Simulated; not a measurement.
Computed results, one entry a study.

GaH10C2SeN2O3F3 (P2_1/c) (88 atoms): geometry optimisation. The cell holds 88 atoms: 4 Ga, 40 H, 8 C, 4 Se, 8 N, 12 O and 12 F. Cell: a = 9.111 Å, b = 8.038 Å, c = 10.830 Å, α = 90.0°, β = 90.0°, γ = 90.0°. It derives from GaH10C2SeN2O3F3 (P2_1/c), repeated 1×1×1. GaH10C2SeN2O3F3, space group P2_1/c, structure from the Crystallography Open Database, 1 x 1 x 1 conventional cells; every coordinate displaced by a Gaussian of 0.03 A; then relaxed. The calculation used Kohn-Sham DFT, PBEsol, PAW (set soft_2), plane waves, with cutoff 420 eV, 1×1×1 k-mesh, Gaussian occupations, smearing width 0.025 eV in one of its runs. The energy change in the relaxation is -317.6 meV/atom, the r.m.s. displacement is 0.206 Å and the largest displacement is 0.405 Å. The free energy per atom is -666.4848 eV/atom, the density is 2.645 g/cm³ and the pressure is 0.2598 GPa. The r.m.s. force component is 0.01522 eV/Å. The spacing of highest filled and lowest empty level is 4.923 eV and the wall time of the 3 DFT runs is 38 s. It took 3 runs, 38 s in all on 4 threads of Intel Xeon 6975P-C (Granite Rapids), shared host (the runs of this entry). Relaxation lowers the energy by 318 meV/atom and moves atoms by 0.21 Å r.m.s.; the r.m.s. force component goes from 4.9 to 0.015 eV/Å, the pressure goes from 22 to 0.26 GPa, and the gap from 4.71 to 4.92 eV. By the final cutoffs no bond was broken or made. First to last step the energy falls by 27.944 eV; the largest move, 0.41 Å, is that of H39. One k-point samples the zone, so gaps and level spacings can miss the band edges.

[Hosts, paths, dates, database ids (printed as entryN), source tags and the programs' standing remarks are cut or masked in the printed files.]
